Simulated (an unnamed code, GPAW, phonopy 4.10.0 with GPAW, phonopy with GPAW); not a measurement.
# Calculated records

### Li2O (Fm-3m): converging finite-displacement phonons

It takes space group Fm-3m (No. 225, cubic). The conventional cell has a = 4.626 Å, b = 4.626 Å, c = 4.626 Å, α = 90.00°, β = 90.00°, γ = 90.00°. Nearest to Li lie 4 O at 2.00 Å. Nearest to O lie 8 Li at 2.00 Å. Farther neighbours and most contacts between anions are not listed.

```
method                                                         : DFT PBE, scalar-relativistic, plane waves, PAW (and 2 further levels or steps)
program                                                        : unnamed code, GPAW 26.7.0 and phonopy 4.10.0 with GPAW 26.7.0
settings of one run                                            : cutoff 420 eV, 8×8×8 k-mesh, fixed occupations
notes                                                          : With unnamed-code PBE the optical modes of Li2O at the zone centre run from 422 to 519 cm⁻¹, so it is stable at Γ. Without the LO-TO term the highest polar mode is the transverse one. No row of the table has an imaginary mode at the zone centre; other wavevectors were not solved. These are harmonic frequencies at zero temperature: anharmonic shifts and linewidths and thermal expansion are left out.
space group after relaxation                                   : Fm-3m
volume per atom                                                : 8.25 Å³
gap on the k-mesh                                              : 4.98 eV
highest and lowest optical mode, unnamed-code PBE                    : 519 and 422 cm⁻¹
highest and lowest optical mode, GPAW PBE sz(dzp)              : 647 and 440 cm⁻¹
highest and lowest optical mode, GPAW PBE dz(dzp)              : 609 and 459 cm⁻¹
highest optical zone-centre mode (no LO-TO term) (first level) : 519.4 cm⁻¹
```

No other member holds the modes within 5 cm⁻¹ of GPAW PBE sz(dzp); the nearest moves one by 38.2 cm⁻¹, so the series doesn't show convergence. Against the linear-response reference GPAW PBE sz(dzp) misses by 18 % of its highest frequency (root mean square), an offset that the series doesn't resolve (program, basis, potentials).

Measured cost of this study's runs, whether or not they are used above (PBE, Li2O, 3 atoms), on shared hosts:

| program | run | k-mesh | cutoff | basis | supercell | hardware | runs | wall time |
| --- | --- | --- | --- | --- | --- | --- | --- | --- |
| unnamed code | SCF | 6×6×6 | 420 eV | – | – | 2 threads of Arm Neoverse N1 | 1 | 0.5 s |
| unnamed code | cell relaxation | 8×8×8 | 420 eV | – | – | 2 threads of Arm Neoverse N1 | 2 | 1.3 to 3.9 s each |
| unnamed code | DFPT phonons | 8×8×8 | 420 eV | – | – | 2 threads of Arm Neoverse N1 | 1 | 8.7 s |

[Host names and launcher messages were left out of these logs when they were recorded.]

[Logs are printed without paths, hosts, clocks, repeated set-up lines and the standing remarks that a program may print on its own settings, such as how far it seeks lower states.]

[Hosts, paths, dates, database ids (printed as entryN), source tags and the programs' standing remarks are cut or masked in the printed files.]
